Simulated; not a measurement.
# SrLaAlO4 (I4mm): from the cell to its phonons, part 2 of 2

Task: relax SrLaAlO4 (I4mm), then find its harmonic phonons.

DFT PBEsol, scalar-relativistic, plane waves, PAW; PAW set soft_1.

So far. Step 3 (Relaxing to small forces for the phonons): The largest force component left is 0.89 meV/Å and the pressure is -0.002 GPa, within the tolerances set. The cell now holds 12.49 Å³/atom. The relaxed cell has a = 3.753, c = 12.414 Å (conventional setting).

## (4) Modes at Γ

The zone centre is the only wavevector solved here; it holds the modes that light can see, as far as symmetry allows. The response to a homogeneous field gives the Born charges and the dielectric tensor.

The input, input.yaml:

```yaml
crystal:
  lattice:
    - [-1.876443433, 1.876443433, 6.2068483731]
    - [1.876443433, -1.876443433, 6.2068483731]
    - [1.876443433, 1.876443433, -6.2068483731]
  atoms:
    - { symbol: Sr, position: [0.642206021, 0.642206021, 0.0] }
    - { symbol: La, position: [0.3582135564, 0.3582135564, 0.0] }
    - { symbol: Al, position: [0.0050502053, 0.0050502053, 0.0] }
    - { symbol: O, position: [0.8388386538, 0.8388386538, 0.0] }
    - { symbol: O, position: [0.1638996136, 0.1638996136, 0.0] }
    - { symbol: O, position: [0.995896475, 0.495896475, 0.5] }
    - { symbol: O, position: [0.495896475, 0.995896475, 0.5] }
kpoints:
  mp_grid: { grid: [8, 8, 8] }
hamiltonian:
  xc: pbesol
  pseudopotentials: { kind: paw, paw: { folder: soft_1 }, xc_functional: pbe }
scf:
  occupations: { method: fixed }
output:
  eigenvalues: true
phonons:
  method: dfpt
  dielectric: true
  rigid_motions: translations
```

Started as:

```
dft run input.yaml --threads 4 --pin off --max-ram 15360MiB --backend cpu --events-out ev --progress --plain --runs-dir out
```

Numbers of over 12 decimals in the logs are rounded to 6 here.

The program printed:

```text
[...]
Crystal: 7 atoms, lattice volume = 87.418 Å³
Basis set: ecut = 420 eV, 1697 PW (Γ), exchange–correlation on 96×96×96 points (8 copies of the dense FFT grid, shifted against one another)
Bands: 31, of which v1, the nominal top of the filled ones, is band 24 counted from 1 (23 counted from 0)
Symmetry: 8 space group operations
k-points: 260 of 512 (irreducible under 1 space group operation, time reversal used)
[...]
SCF iter   1: F=—  HF=-12435.398158 eV  |F-HF|=—  |Δ(HF+E_count)|=         —  Δρ=6.46e-2  dr2=5.16e0  ethr=3.10e-3  ⟨swp⟩=4.9  Hψ=35964  notcnv=0  defer=436
[...]
SCF iter  13: F=-12434.118429 eV  HF=-12434.118429 eV  |F-HF|=2.18e-11  |Δ(HF+E_count)|=  7.33e-10  Δρ=3.01e-7  dr2=7.21e-11  ethr=1.00e-12  ⟨swp⟩=15.0  Hψ=68534  notcnv=0
SCF 1 converged in 13 iterations: F = -12434.118429 eV  dr2 = 7.21e-11
[...]
NSCF: frozen V_eff on 3 k-points
DFPT response loops at Γ: preconditioner auto → Resta (q_TF=auto, 2.469 Å⁻¹)  ε∞=4.5 (no band partly filled); β = 1.00, the filter's whole step (`scf.mixing.beta` (0.50) is not read by the response loops at its default; to damp them type it under 1.00, their step now; it binds the ground state too); Broyden in place of MSR1
SCF converged after 13 iterations
Free energy (F): -12434.118429 eV
[...]
Internal energy: -12434.118429 eV  (E = F + TS)
E sigma→0 (E₀):  -12434.118429 eV
Fermi energy:    10.009256 eV
[...]
--- Band table (eV; the first three rows and the last of 260) ---
  k-point 0: bands = [... 20 lower, 9.1810, 9.7108, 9.7108, 9.8123, 13.5635, 14.7603, 14.9153, 15.1320, ... 3 higher]
  k-point 1: bands = [... 20 lower, 9.0209, 9.1672, 9.6962, 9.9494, 13.7124, 14.8547, 14.9101, 15.0724, ... 3 higher]
  k-point 2: bands = [... 20 lower, 8.8337, 9.1029, 9.6833, 9.8718, 14.2115, 14.8165, 14.9038, 14.9732, ... 3 higher]
  k-point 259: bands = [... 20 lower, 9.1797, 9.1797, 9.8002, 9.8002, 13.0178, 14.6871, 14.8978, 15.1084, ... 3 higher]
--- Phonons (Γ-DFPT): 13 representative perturbations + reference, on 260 of 512 k-points (Σ response iterations 47) ---
  k mesh reduced under 1 symmetry operation, with k and −k counted as one. Each operation leaves every solved perturbation unchanged. A smaller set is not considered because the run solves the response to a homogeneous field
  ASR residual: 3.480e-4 → 0.000e0 eV/Å²; symmetrization residual: 3.337e-5 eV/Å²
  ASR residual per site (eV/Å²): 3.48e-4 1.12e-4 4.13e-5 1.50e-4 1.58e-4 1.39e-4 1.39e-4
  Γ frequencies (cm⁻¹): 0.00 0.00 0.00 119.20 119.20 183.37 183.37 224.79 248.63 286.88 286.88 300.06 300.06 328.07 343.68 431.04 431.04 462.20 554.34 669.53 669.53
  ε∞ (high-frequency dielectric tensor):
        4.334460    -0.000000     0.000000
        0.000000     4.334460     0.000000
        0.000000     0.000000     4.428823
  ε⁰ (static dielectric tensor: ions relaxed, cell fixed):
       22.400276     0.000000     0.000000
        0.000000    22.400276    -0.000000
        0.000000    -0.000000    18.573164
  ε⁰ − ε∞ (ionic part):
       18.065816     0.000000     0.000000
        0.000000    18.065816    -0.000000
        0.000000    -0.000000    14.144341
  softest optical mode at Γ: 119.20 cm⁻¹; the repairs (sum rule, projections) moved no ω² at Γ by more than (3.82 cm⁻¹)²
  Born effective charges Z* (e; rows j = field, columns β = displacement):
    site 0:
         2.39867   -0.00000    0.00000
         0.00000    2.39867    0.00000
         0.00000   -0.00000    2.78859
    site 1:
         4.05611    0.00000    0.00000
        -0.00000    4.05611   -0.00000
         0.00000    0.00000    4.10655
    site 2:
         2.94731   -0.00000    0.00000
         0.00000    2.94731    0.00000
         0.00000   -0.00000    3.09492
    site 3:
        -2.62099   -0.00000   -0.00000
         0.00000   -2.62099    0.00000
        -0.00000   -0.00000   -2.23110
    site 4:
        -1.97557    0.00000   -0.00000
        -0.00000   -1.97557   -0.00000
        -0.00000    0.00000   -3.29923
    site 5:
        -2.46097    0.00000   -0.00000
         0.00000   -2.34456    0.00000
        -0.00000    0.00000   -2.22987
    site 6:
        -2.34456   -0.00000   -0.00000
        -0.00000   -2.46097    0.00000
        -0.00000   -0.00000   -2.22987
  Z* charge neutrality: 1.000e-5 e pre-enforcement
  k-mesh period / interband length: 30.0 Å / 1.31 Å = 23.00 at k = (0.0000, 0.0000, 0.0000), direct gap 3.751 eV — 14 or more, which is no proof of convergence
  optical modes at Γ without the LO–TO term, one row a degenerate level:
      ω (cm⁻¹)  modes    IR ((D/Å)²/amu)
        119.20      2             2.8775
        183.37      2            35.3312
        224.79      1             0.0443
        248.63      1            17.3411
        286.88      2             0.0078
        300.06      2             0.0477
        328.07      1            31.4167
        343.68      1             0.0000
        431.04      2            37.0079
        462.20      1             1.1975
[...]
optical modes at Γ + LO–TO along q̂ = [1.0000, 0.0000, 0.0000]:
      ω (cm⁻¹)  modes    IR ((D/Å)²/amu)
[...]
optical modes at Γ + LO–TO along q̂ = [0.0000, 1.0000, 0.0000]:
      ω (cm⁻¹)  modes    IR ((D/Å)²/amu)
[...]
optical modes at Γ + LO–TO along q̂ = [0.0000, 0.0000, 1.0000]:
      ω (cm⁻¹)  modes    IR ((D/Å)²/amu)
        119.20      2             2.8775
        183.37      2            35.3312
        224.83      1             0.0003
        276.30      1             0.2880
        286.88      2             0.0078
        300.06      2             0.0477
        343.68      1             0.0000
        431.04      2            37.0079
        456.88      1             0.6102
        550.77      1             1.8740
        615.43      1            47.4807
        669.53      2            12.4661
```

Wall time 3.3 min (4 threads of AMD EPYC 9R45, shared host); peak memory 3.4 GiB.

Reading the cycles: dr2 is the Hartree energy of the density residual (eV), the measure of convergence; HF is the Harris–Foulkes estimate of the energy, which meets the free energy F at convergence.

Numbers from this step:

```yaml
sum_rule_residual_before_enforcement: 3.48e-4 eV/Å²
miss_of_the_charge_sum_rule: 1.00e-5 e
point_group: 4mm
highest_optical_mode_at_the_zone_centre_no_lo_to_term: 669.5 cm⁻¹
lowest_optical_zone_centre_mode: 119.2 cm⁻¹
mean_high_frequency_dielectric_constant: 4.366
largest_born_charge_third_of_the_trace: 4.073 e
mean_static_dielectric_constant: 21.12
top_of_the_zone_centre_spectrum_with_the_field: 723.0 cm⁻¹
```

Without the LO-TO term. Patterns of degenerate modes are one choice out of their space. The modes at Γ (shares of kinetic energy by element, %):

```
mode  frequency (cm⁻¹)  symmetry  Sr %  La %  Al %  O %
   1               0.0  acoustic    28    44     8   20
   2               0.0  acoustic    28    44     8   20
   3               0.0  acoustic    28    44     8   20
   4             119.2         E    45    49     1    5
   5             119.2         E    45    49     1    5
   6             183.4         E    26     4     9   60
   7             183.4         E    26     4     9   60
   8             224.8        A1    67    31     1    1
   9             248.6        A1     5    24    19   52
  10             286.9         E     0     1     3   95
  11             286.9         E     0     1     3   95
  12             300.1         E     1     1    11   87
  13             300.1         E     1     1    11   87
  14             328.1        A1     0     0    61   39
  15             343.7        B1     0     0     0  100
  16             431.0         E     0     0    52   48
  17             431.0         E     0     0    52   48
  18             462.2        A1     0     1     3   96
  19             554.3        A1     0     0     8   92
  20             669.5         E     0     0    15   85
  21             669.5         E     0     0    15   85
```

Displacements in mode 5 (119.2 cm⁻¹), the largest set to 1:
```
Sr1  0.13 -1.00  0.00
La2 -0.11  0.83  0.00
Al3  0.03 -0.25  0.00
O4   0.09 -0.66  0.00
O5   0.04 -0.29  0.00
O6   0.04 -0.12  0.00
O7   0.02 -0.26  0.00
```

Displacements in mode 21 (669.5 cm⁻¹), the largest set to 1:
```
Sr1  0.00  0.00  0.00
La2  0.00  0.00  0.00
Al3  0.00 -0.34  0.00
O4   0.00 -0.11  0.00
O5   0.00 -0.07  0.00
O6   0.00 -0.27  0.00
O7   0.00  1.00  0.00
```

Optical modes at the zone centre, without and with the macroscopic field of the longitudinal modes; each column is sorted by frequency, so a row need not hold one and the same mode. Modes with and without the field, by row:

| rank among optical modes | no field (cm⁻¹) | q along (1, 0, 0) (cm⁻¹) | q along (0, 0, 1) (cm⁻¹) |
| --- | --- | --- | --- |
| 1 | 119.2 | 119.2 | 119.2 |
| 2 | 119.2 | 123.9 | 119.2 |
| 3 | 183.4 | 183.4 | 183.4 |
| 4 | 183.4 | 224.8 | 183.4 |
| 5 | 224.8 | 248.6 | 224.8 |
| 6 | 248.6 | 286.3 | 276.3 |
| 7 | 286.9 | 286.9 | 286.9 |
| 8 | 286.9 | 288.8 | 286.9 |
| 9 | 300.1 | 300.1 | 300.1 |
| 10 | 300.1 | 300.7 | 300.1 |
| 11 | 328.1 | 328.1 | 343.7 |
| 12 | 343.7 | 343.7 | 431 |
| 13 | 431 | 431 | 431 |
| 14 | 431 | 462.2 | 456.9 |
| 15 | 462.2 | 554.3 | 550.8 |
| 16 | 554.3 | 554.4 | 615.4 |
| 17 | 669.5 | 669.5 | 669.5 |
| 18 | 669.5 | 723 | 669.5 |

Born charge (rows field, columns displacement) (e), principal values of the symmetric part by kind of site:

| atom | atoms with these values | low | middle | high | mean |
| --- | --- | --- | --- | --- | --- |
| Sr1 | 1 | 2.40 | 2.40 | 2.79 | 2.53 |
| La2 | 1 | 4.06 | 4.06 | 4.11 | 4.07 |
| Al3 | 1 | 2.95 | 2.95 | 3.09 | 3.00 |
| O4 | 1 | -2.62 | -2.62 | -2.23 | -2.49 |
| O5 | 1 | -3.30 | -1.98 | -1.98 | -2.42 |
| O6 | 2 | -2.46 | -2.34 | -2.23 | -2.35 |

In full for O5:

```
-1.98  0.00  0.00
 0.00 -1.98  0.00
 0.00  0.00 -3.30
```

High-frequency dielectric tensor:

```
4.33 0.00 0.00
0.00 4.33 0.00
0.00 0.00 4.43
```

Static dielectric tensor (ions relaxed, fixed cell):

```
22.40  0.00  0.00
 0.00 22.40  0.00
 0.00  0.00 18.57
```

Transverse modes. Lines of the infrared spectrum (strongest = 100):

| position (cm⁻¹) | label | relative intensity |
| --- | --- | --- |
| 119 | E | 7.8 |
| 183 | E | 95 |
| 225 | A1 | 0.1 |
| 249 | A1 | 47 |
| 287 | E | 0.0 |
| 300 | E | 0.1 |
| 328 | A1 | 85 |
| 344 | B1 | 0.0 |
| 431 | E | 100 |
| 462 | A1 | 3.2 |
| 554 | A1 | 0.7 |
| 670 | E | 34 |

Before it was imposed, the acoustic sum rule was missed by 3.5e-4 eV/Å² and the charge sum rule by 1.0e-5 e. Small misses are needed for a sound result but don't prove that mesh and cutoff are converged. The lowest optical mode is real, 119 cm⁻¹.

## (5) Summary of results

```
space group after relaxation (within 0.01 Å)            : I4mm
volume per atom                                         : 12.5 Å³
gap on the k-mesh                                       : 3.01 eV
highest optical mode at the zone centre (no LO-TO term) : 670 cm⁻¹
top of the zone-centre spectrum with the field          : 723 cm⁻¹
lowest optical zone-centre mode                         : 119 cm⁻¹
mean high-frequency dielectric constant                 : 4.37
mean static dielectric constant                         : 21.1
largest Born charge (third of the trace)                : 4.07 e
imaginary modes at Γ (the only wavevector solved)       : none
```

**Reading.** The structure is stable against zone-centre distortions, since no mode there is imaginary; other wavevectors were not solved, so zone-boundary instabilities are untested. Without the field, the optical modes at Γ span 119 to 670 cm⁻¹. No dispersion was computed. The highest mode in this list at Γ, 669.5 cm⁻¹, is mostly motion of O (85 % of the kinetic energy). With the macroscopic field of the longitudinal modes the top of the zone-centre spectrum lies at 723 cm⁻¹, against 670 cm⁻¹ without it. Lattice motion raises the mean dielectric constant from 4.366 to 21.12. The strongest infrared line is at 431 cm⁻¹. Spin-orbit coupling is left out, which can matter for the heavy elements here. The PAW files were made for PBE and serve the other functionals too. These are harmonic frequencies at zero temperature: anharmonic shifts, linewidths and thermal expansion are left out.

[Logs are printed without paths, hosts, clocks, repeated set-up lines and the standing remarks that a program may print on its own settings, such as how far it seeks lower states.]

[Hosts, paths, dates, database ids (printed as entryN), source tags and the programs' standing remarks are cut or masked in the printed files.]
